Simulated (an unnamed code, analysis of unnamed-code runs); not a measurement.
# KAuF4 (I4/mcm): the host for defect calculations

Aim: the runs on the perfect crystal KAuF4 (I4/mcm) that a defect calculation needs first.

Calculated with the unnamed code; plane-wave PAW DFT, LDA; relaxation of the host's cell and atoms, in the first sound run; inputs show where later runs differ.

### 1. Set-up

The structure is tetragonal, space group I4/mcm (No. 140). Conventional cell: a = 6.005 Å, b = 6.005 Å, c = 11.328 Å, α = 90.00°, β = 90.00°, γ = 90.00°. Nearest to K lie 8 F at 2.69 Å. Au has 4 F at 1.94 Å nearest. F has 1 Au at 1.94 Å and 2 K at 2.69 Å nearest. Farther neighbours and most contacts between anions are not listed.

### 2. Host cell relaxation

Lattice and positions are set free, within the symmetry that the program keeps.

cell/input.yaml reads:

```yaml
crystal:
  lattice:
    - [-3.002541, 3.002541, 5.6639012]
    - [3.002541, -3.002541, 5.6639012]
    - [3.002541, 3.002541, -5.6639012]
  atoms:
    - { symbol: K, position: [0.75, 0.75, 0.0] }
    - { symbol: K, position: [0.25, 0.25, 0.0] }
    - { symbol: Au, position: [0.0, 0.5, 0.5] }
    - { symbol: Au, position: [0.5, 0.0, 0.5] }
    - { symbol: F, position: [0.95683831, 0.45683831, 0.17378484] }
    - { symbol: F, position: [0.71694653, 0.21694653, 0.17378484] }
    - { symbol: F, position: [0.04316169, 0.54316169, 0.82621516] }
    - { symbol: F, position: [0.54316169, 0.71694653, 0.5] }
    - { symbol: F, position: [0.28305347, 0.78305347, 0.82621516] }
    - { symbol: F, position: [0.78305347, 0.95683831, 0.5] }
    - { symbol: F, position: [0.45683831, 0.28305347, 0.5] }
    - { symbol: F, position: [0.21694653, 0.04316169, 0.5] }
basis:
  ecutwfc: 420
  xc_grid: 2
hamiltonian:
  xc: lda
kpoints:
  mp_grid: { grid: [7, 7, 7] }
scf:
  occupations: { method: fixed }
  max_iter: 100
relax:
  f_tol: 0.005
  max_steps: 60
  cell: {}
output:
  forces: true
  stress: true
checkpoint:
  write: "../cell.run"
  compress: false
  write_wavefunctions: false
  write_every: 100000
```

The run is started by

```
> dft run input.yaml --threads 4 --pin off --max-ram 7536MiB --backend cpu --events-out ev --progress --plain --runs-dir out
```

Numbers of over 12 decimals in the logs are rounded to 6 here.

Output:

```text
[... repeated set-up lines and file paths are left out, and long positions are rounded to six places ...]
Engine: dft, aarch64-unknown-linux-gnu
Pseudopotentials: kind: paw
Pseudopotential: K, paw, valence charge 9, recommended cutoff 420 eV (normal), K.paw
Pseudopotential: Au, paw, valence charge 19, recommended cutoff 420 eV (normal), Au.paw
Pseudopotential: F, paw, valence charge 7, recommended cutoff 420 eV (normal), F.paw
Functional definition: SPW92
  exchange = slater_x
  correlation = pw_c
Crystal: 12 atoms, lattice volume = 204.246 Å³
Basis set: ecut = 420 eV, 4011 PW (Γ), exchange–correlation on 96×96×96 points (8 copies of the dense FFT grid, shifted against one another)
Bands: 68, of which v1, the nominal top of the filled ones, is band 56 counted from 1 (55 counted from 0)
Symmetry: 16 space group operations
Space group: I4/mcm (ITA 140), of the structure as read, at distance tolerance 5.9e-5 Å
k-points: 40 of 343
Non-local potential: K, projectors of the file, l = 0: 3, l = 1: 2, l = 2: 2
Non-local potential: Au, projectors of the file, l = 0: 3, l = 1: 2, l = 2: 2, l = 3: 1
Non-local potential: F, projectors of the file, l = 0: 2, l = 1: 2, l = 2: 1
PAW form: soft (Blöchl's): semilocal exchange-correlation on the pseudo side does not see the compensation charge
PAW frozen core: K, regenerated for the run's functional, and the local potential with it (the file was generated under x = pbe(κ = 0.804, μ = 0.219515), c = pbe(β = 0.066725))
PAW frozen core: Au, regenerated for the run's functional, and the local potential with it (the file was generated under x = pbe(κ = 0.804, μ = 0.219515), c = pbe(β = 0.066725))
PAW frozen core: F, regenerated for the run's functional, and the local potential with it (the file was generated under x = pbe(κ = 0.804, μ = 0.219515), c = pbe(β = 0.066725))
PAW one-centre angular grid: K, 110 points (default); XC on 64 Gauss nodes
PAW one-centre angular grid: Au, 590 points (default); XC on 64 Gauss nodes
PAW one-centre angular grid: F, 110 points (default); XC on 64 Gauss nodes
Initial density: superposition of atomic densities (neutral atoms: chi_scale 0, normalization atom), corrected by the library's trained network
Initial wavefunctions: pseudopotential atomic-orbital guess
Functional: x = slater, c = lda
SCF iter   1: F=—  HF=-35071.210313 eV  |F-HF|=—  |Δ(HF+E_count)|=         —  Δρ=1.60e-2  dr2=3.54e-1  ethr=1.77e-3  ⟨swp⟩=5.0  Hψ=8860  notcnv=0  defer=399
preconditioner: auto → Resta (q_TF=auto, 2.468 Å⁻¹)  ε∞=3.7  [insulator: Δε(μ)=2.288 eV  Ē_g=15.403 eV  n_scr=60 (ndim 8)  ℏωp=25.5 eV  f_vac=0.203  ε∞_Penn≈3.7]
SCF iter   2: F=—  HF=-35071.113306 eV  |F-HF|=—  |Δ(HF+E_count)|=   9.70e-2  Δρ=4.77e-3  dr2=2.95e-2  ethr=3.16e-4  ⟨swp⟩=2.0  Hψ=4882  notcnv=0  defer=400
SCF iter   3: F=—  HF=-35071.106781 eV  |F-HF|=—  |Δ(HF+E_count)|=   6.53e-3  Δρ=2.02e-3  dr2=5.72e-3  ethr=2.64e-5  ⟨swp⟩=2.0  Hψ=3707  notcnv=0  defer=360
automatic band count: iteration 3 solves 67 bands in place of 68: the levels show a gap, and the empty bands left out lie too high to hold charge; the band table lists the bands solved (type scf.n_extra_bands for more)
SCF iter   4: F=—  HF=-35071.105610 eV  |F-HF|=—  |Δ(HF+E_count)|=   1.17e-3  Δρ=8.75e-4  dr2=1.57e-3  ethr=5.11e-6  ⟨swp⟩=2.0  Hψ=2514  notcnv=0  defer=360
SCF iter   5: F=—  HF=-35071.105234 eV  |F-HF|=—  |Δ(HF+E_count)|=   3.76e-4  Δρ=1.77e-4  dr2=9.26e-5  ethr=1.40e-6  ⟨swp⟩=2.0  Hψ=3302  notcnv=0  defer=303
SCF iter   6: F=—  HF=-35071.105300 eV  |F-HF|=—  |Δ(HF+E_count)|=   6.67e-5  Δρ=2.69e-5  dr2=2.12e-6  ethr=8.27e-8  ⟨swp⟩=2.4  Hψ=3816  notcnv=0  defer=252
SCF iter   7: F=-35071.105303 eV  HF=-35071.105302 eV  |F-HF|=1.66e-7  |Δ(HF+E_count)|=   2.04e-6  Δρ=5.40e-6  dr2=9.12e-8  ethr=8.93e-11  ⟨swp⟩=3.0  Hψ=11404  notcnv=0
SCF 1 converged in 7 iterations: F = -35071.105303 eV  dr2 = 9.12e-8
  greatest PAW one-centre occupation: 1.003 electrons in one spin orbital (limit 2), on the Au atom at site 3 (counted from 0), in its partial waves of l = 0
relax step   1: F+E_penalty+E_count = -35071.10530257 eV  Δ(F+E_penalty+E_count) = +0.000e0 eV  max|allowed force component| = 3.418e-1 eV/Å  Δτ_max = 0.0000 Å  P = -4.186 GPa  Ω = 204.246 Å³  (7 SCF iters, dr2 threshold 1.00e-7 eV, accepted)
[... the SCF cycles and remarks between the steps are left out from here to the last step ...]
relax step   2: F+E_penalty+E_count = -35071.33979956 eV  Δ(F+E_penalty+E_count) = -2.345e-1 eV  max|allowed force component| = 6.708e-2 eV/Å  Δτ_max = 0.0396 Å  P = +0.457 GPa  Ω = 185.752 Å³  energy of the carried Pulay correction = +8.473e-2 eV  (7 SCF iters, dr2 threshold 1.20e-6 eV, accepted)
relax step   3: F+E_penalty+E_count = -35071.32991324 eV  Δ(F+E_penalty+E_count) = +9.886e-3 eV  max|allowed force component| = 3.755e-3 eV/Å  Δτ_max = 0.0165 Å  P = -0.114 GPa  Ω = 189.961 Å³  energy of the carried Pulay correction = +6.475e-2 eV  (6 SCF iters, dr2 threshold 6.56e-7 eV, accepted)
relax step   4: F+E_penalty+E_count = -35071.33237681 eV  Δ(F+E_penalty+E_count) = -2.464e-3 eV  max|allowed force component| = 8.840e-4 eV/Å  Δτ_max = 0.0014 Å  P = -0.007 GPa  Ω = 189.478 Å³  energy of the carried Pulay correction = +6.702e-2 eV  (6 SCF iters, dr2 threshold 3.83e-8 eV, accepted)
relax step   5: F+E_penalty+E_count = -35071.28801402 eV  Δ(F+E_penalty+E_count) = +4.436e-2 eV  max|allowed force component| = 1.476e-3 eV/Å  Δτ_max = 0.0000 Å  P = -0.465 GPa  Ω = 189.478 Å³  stress off target by 4.82e-1 GPa  SCF on the basis re-selected at this cell (its energy is not comparable with the rows above)  (7 SCF iters)
relax step   6: F+E_penalty+E_count = -35071.30143829 eV  Δ(F+E_penalty+E_count) = -1.342e-2 eV  max|allowed force component| = 3.277e-3 eV/Å  Δτ_max = 0.0063 Å  P = +0.017 GPa  Ω = 187.281 Å³  energy of the carried Pulay correction = +1.019e-2 eV  (6 SCF iters, dr2 threshold 5.80e-7 eV, accepted)
relax step   7: F+E_penalty+E_count = -35071.29169441 eV  Δ(F+E_penalty+E_count) = +9.744e-3 eV  max|allowed force component| = 3.165e-3 eV/Å  Δτ_max = 0.0000 Å  P = -0.041 GPa  Ω = 187.281 Å³  stress off target by 5.94e-2 GPa  SCF on the basis re-selected at this cell (its energy is not comparable with the rows above)  (6 SCF iters)
relax step   8: F+E_penalty+E_count = -35071.29324137 eV  Δ(F+E_penalty+E_count) = -1.547e-3 eV  max|allowed force component| = 4.612e-4 eV/Å  Δτ_max = 0.0029 Å  P = -0.009 GPa  Ω = 187.001 Å³  energy of the carried Pulay correction = +1.405e-3 eV  (7 SCF iters, dr2 threshold 8.83e-9 eV, accepted)
iter 1 solved again at ethr=2.70e-7 eV; its pass at ethr=3.10e-3 eV (dr2=3.02e-4 eV) is discarded
SCF iter   1: F=—  HF=-35071.291797 eV  |F-HF|=—  |Δ(HF+E_count)|=         —  Δρ=2.44e-5  dr2=1.66e-7  ethr=2.70e-7  ⟨swp⟩=3.1  Hψ=14313  notcnv=0  defer=400
eigensolver tolerance schedule: the retry pair's looser diagonalisation over-reported the residual by 1821.68 of it (diagonalisation noise at 0.19 of the residual, at the tolerance the schedule requests for it); [...]
SCF iter   2: F=—  HF=-35071.291760 eV  |F-HF|=—  |Δ(HF+E_count)|=   3.67e-5  Δρ=1.09e-5  dr2=5.39e-8  ethr=1.48e-10  ⟨swp⟩=2.0  Hψ=4538  notcnv=0  defer=380
SCF iter   3: F=—  HF=-35071.291760 eV  |F-HF|=—  |Δ(HF+E_count)|=   2.46e-9  Δρ=5.17e-6  dr2=6.80e-9  ethr=4.82e-11  ⟨swp⟩=2.0  Hψ=3543  notcnv=0  defer=380
SCF iter   4: F=-35071.291760 eV  HF=-35071.291760 eV  |F-HF|=1.46e-11  |Δ(HF+E_count)|=   1.83e-9  Δρ=4.08e-7  dr2=9.10e-11  ethr=1.00e-12  ⟨swp⟩=3.0  Hψ=11856  notcnv=0
SCF 9 converged in 4 iterations: F = -35071.291760 eV  dr2 = 9.10e-11
relax step   9: F+E_penalty+E_count = -35071.29176030 eV  Δ(F+E_penalty+E_count) = +1.481e-3 eV  max|allowed force component| = 5.306e-4 eV/Å  Δτ_max = 0.0000 Å  P = -0.014 GPa  Ω = 187.001 Å³  stress off target by 2.56e-2 GPa  SCF on the basis re-selected at this cell (its energy is not comparable with the rows above)  (4 SCF iters)
basis re-selected at this cell: Δ(F+E_penalty+E_count) = +1.481e-3 eV, ΔP = -0.005 GPa vs the last step (what re-selecting the basis moved, of the pressure what is left beyond the Pulay correction that the steps carried, after the strain that the cell walked [...]
SCF converged after 4 iterations
Free energy (F): -35071.291760 eV
Harris-Foulkes:  -35071.291760 eV  (|F-HF|=1.46e-11)
Internal energy: -35071.291760 eV  (E = F + TS)
E sigma→0 (E₀):  -35071.291760 eV
Fermi energy:    3.451417 eV
--- Per-component energies (eV) ---
  E_band       = -1455.720351
  E_kinetic    = 3345.517950
  E_local      = -12278.634237  (includes V_loc(G=0)·N_el)
  E_nonlocal   = 799.626834
  E_hartree    = 4838.337743
  E_xc         = -1337.036955
  E_vxc        = -1676.600250  (∫ρ·V_xc dr)
  E_paw        = -21826.558149  (= ΣΔE_a)
  E_vpaw       = -1322.323684  (= ΣTr[D̂ρ^β])
  E_aug_tail   = 0.017095  (compensation charges beyond the density's cutoff)
  E_ewald      = -8615.028491
  E_core_change = 2.466449  (= ΣΔE_core)
  E_smearing   = -0.000000  (= −TS)
  E_closure    = 0.000000  (closes the sum)
  Σ components = -35071.291760   (vs F -35071.291760, Δ=0.00e0)
--- Forces (eV/Å), atoms counted from 1 ---
  atom   1  K     -0.00000000     0.00000000     0.00000000
  atom   2  K     -0.00000000    -0.00000000    -0.00000000
  atom   3  Au     0.00000000    -0.00000000    -0.00000000
  atom   4  Au     0.00000000    -0.00000000    -0.00000000
  atom   5  F      0.00038445     0.00038445    -0.00053058
  atom   6  F      0.00038445     0.00038445     0.00053058
  atom   7  F     -0.00038445    -0.00038445     0.00053058
  atom   8  F      0.00038445    -0.00038445     0.00053058
  atom   9  F     -0.00038445    -0.00038445    -0.00053058
  atom  10  F      0.00038445    -0.00038445    -0.00053058
  atom  11  F     -0.00038445     0.00038445    -0.00053058
  atom  12  F     -0.00038445     0.00038445     0.00053058
  max |Σ_I F_I| component: 2.60e-18 eV/Å
--- Stress (GPa, compression-positive) ---
       -0.025641       0.000000       0.000000
        0.000000      -0.025641      -0.000000
        0.000000      -0.000000       0.010658
  P = ⅓ Tr σ = -0.0135 GPa (-0.135 kbar)
--- Relaxed structure (6 steps of the walk, 6 accepted, 3 SCFs on fresh bases) ---
  F+E_penalty+E_count = -35071.29176030 eV   max|allowed force component| = 5.306e-4 eV/Å   (the final SCF, on the basis selected at the relaxed cell)
  cell:  # Å, volume = 187.0011 Å³
    - [-2.898699, 2.898699, 5.563881]
    - [2.898699, -2.898699, 5.563881]
    - [2.898699, 2.898699, -5.563881]
  atoms:
    - { symbol: K, position: [0.750000, 0.750000, 1.181081159537234e-19] }
    - { symbol: K, position: [0.250000, 0.250000, 1.1810811595372565e-19] }
    - { symbol: Au, position: [1.651844092297585e-19, 0.5, 0.5] }
    - { symbol: Au, position: [0.5, 0, 0.5] }
    - { symbol: F, position: [0.953002, 0.453002, 0.165805] }
    - { symbol: F, position: [0.712802, 0.212802, 0.165805] }
    - { symbol: F, position: [0.046998, 0.546998, 0.834195] }
    - { symbol: F, position: [0.546998, 0.712802, 0.500000] }
    - { symbol: F, position: [0.287198, 0.787198, 0.834195] }
    - { symbol: F, position: [0.787198, 0.953002, 0.500000] }
    - { symbol: F, position: [0.453002, 0.287198, 0.500000] }
    - { symbol: F, position: [0.212802, 0.046998, 0.500000] }
```

The job ended after 50 s (4 threads of Arm Neoverse V1, shared host; peak memory 0.86 GiB).

Relaxation path:

| step | energy less that of the first step (eV) | largest force component (eV/Å) | pressure (GPa) | volume (Å³) |
| --- | --- | --- | --- | --- |
| 1 | 0.0000 | 0.3418 | -4.19 | 204.25 |
| 2 | -0.2345 | 0.0671 | 0.46 | 185.75 |
| 3 | -0.2246 | 0.0038 | -0.11 | 189.96 |
| 4 | -0.2271 | 0.0009 | -0.01 | 189.48 |
| 5 | -0.1827 | 0.0015 | -0.46 | 189.48 |
| 6 | -0.1961 | 0.0033 | 0.02 | 187.28 |
| 7 | -0.1864 | 0.0032 | -0.04 | 187.28 |
| 8 | -0.1879 | 0.0005 | -0.01 | 187.00 |
| 9* | -0.1865 | 0.0005 | -0.01 | 187.00 |

Relaxation steps marked * repeat the geometry before them on a plane-wave basis chosen anew for their cell, so energy and pressure can jump there. The log counts 3 steps on a newly chosen plane-wave basis, not all of them marked here; energy and pressure can jump at such steps.

The run keeps the 16 symmetry operations that it works with, so distortions that break them were not tested.

| conventional cell, symmetrised | before | after | change |
| --- | --- | --- | --- |
| a (Å) | 6.005 | 5.797 | -3.5 % |
| b (Å) | 6.005 | 5.797 | -3.5 % |
| c (Å) | 11.328 | 11.128 | -1.8 % |
| volume (Å³/atom) | 17.02 | 15.58 | -8.4 % |

The atoms that moved most (Å, as changes of fractional coordinates times the final cell):

| atom | dx | dy | dz | length |
| --- | --- | --- | --- | --- |
| F9 | 0.023 | 0.023 | 0.002 | 0.033 |
| F8 | -0.023 | 0.023 | -0.002 | 0.033 |
| F10 | -0.023 | 0.023 | 0.002 | 0.033 |
| F12 | 0.023 | -0.023 | -0.002 | 0.033 |
| F5 | -0.023 | -0.023 | 0.002 | 0.033 |
| F11 | 0.023 | -0.023 | 0.002 | 0.033 |
| F6 | -0.023 | -0.023 | -0.002 | 0.033 |
| F7 | 0.023 | 0.023 | -0.002 | 0.033 |

Numbers from this step:

```
pressure : -0.01354 GPa
```

The relaxation ends with a largest force component of 5.3e-4 eV/Å and a pressure of -0.01 GPa.

### 3. Primitive cell on a dense mesh

A dense mesh gives the host's converged energy, against which the supercell's sampling is tested.

This step: plane-wave PAW DFT, LDA; single point of the host's primitive cell on a dense mesh (unnamed code).

dense/input.yaml reads:

```yaml
crystal:
  lattice:
    - [-2.8986992287, 2.8986992287, 5.5638814457]
    - [2.8986992287, -2.8986992287, 5.5638814457]
    - [2.8986992287, 2.8986992287, -5.5638814457]
  atoms:
    - { symbol: K, position: [0.75, 0.75, 0.0] }
    - { symbol: K, position: [0.25, 0.25, 0.0] }
    - { symbol: Au, position: [0.0, 0.5, 0.5] }
    - { symbol: Au, position: [0.5, 0.0, 0.5] }
    - { symbol: F, position: [0.9530021566, 0.4530021566, 0.1658045749] }
    - { symbol: F, position: [0.7128024183, 0.2128024183, 0.1658045749] }
    - { symbol: F, position: [0.0469978434, 0.5469978434, 0.8341954251] }
    - { symbol: F, position: [0.5469978434, 0.7128024183, 0.5] }
    - { symbol: F, position: [0.2871975817, 0.7871975817, 0.8341954251] }
    - { symbol: F, position: [0.7871975817, 0.9530021566, 0.5] }
    - { symbol: F, position: [0.4530021566, 0.2871975817, 0.5] }
    - { symbol: F, position: [0.2128024183, 0.0469978434, 0.5] }
basis:
  ecutwfc: 420
  xc_grid: 2
hamiltonian:
  xc: lda
kpoints:
  mp_grid: { grid: [7, 7, 7] }
scf:
  occupations: { method: fermi_dirac, width: 0.01 }
  max_iter: 80
```

Output:

```text
[...]
Crystal: 12 atoms, lattice volume = 187.001 Å³
Basis set: ecut = 420 eV, 3667 PW (Γ), exchange–correlation on 96×96×96 points (8 copies of the dense FFT grid, shifted against one another)
Bands: 68, of which v1, the nominal top of the filled ones, is band 56 counted from 1 (55 counted from 0)
Symmetry: 16 space group operations
[...]
k-points: 40 of 343
[...]
SCF iter   1: F=—  HF=-35071.395574 eV  |F-HF|=—  |Δ(HF+E_count)|=         —  Δρ=1.68e-2  dr2=3.54e-1  ethr=1.77e-3  ⟨swp⟩=6.3  Hψ=10576  notcnv=0  defer=46
[...]
SCF iter   7: F=-35071.291760 eV  HF=-35071.291760 eV  |F-HF|=1.15e-7  |Δ(HF+E_count)|=   1.72e-6  Δρ=5.87e-6  dr2=8.29e-8  ethr=1.67e-10  ⟨swp⟩=2.0  Hψ=7392  notcnv=0
SCF 1 converged in 7 iterations: F = -35071.291760 eV  dr2 = 8.29e-8
[...]
SCF converged after 7 iterations
Free energy (F): -35071.291760 eV
[...]
Internal energy: -35071.291760 eV  (E = F + TS)
E sigma→0 (E₀):  -35071.291760 eV
Fermi energy:    4.669706 eV
[...]
```

Elapsed: 5.1 s, on 4 threads; peak memory 0.79 GiB.

In the SCF lines HF is the Harris–Foulkes energy and dr2 the Hartree energy of the density residual, in eV; the loop may stop once dr2 is under the threshold and the program's other checks hold. Hψ counts applications of the Hamiltonian.

[end of part 1 of 3]

[Logs are printed without paths, hosts, clocks, repeated set-up lines and the standing remarks that a program may print on its own settings, such as how far it seeks lower states.]

[Hosts, paths, dates, database ids (printed as entryN), source tags and the programs' standing remarks are cut or masked in the printed files.]

[Runs of the host that timed out are not shown.]

[For some hosts the program warned that the k-mesh of the response run may be too coarse for force constants and the static dielectric constant; such warnings are not always shown.]
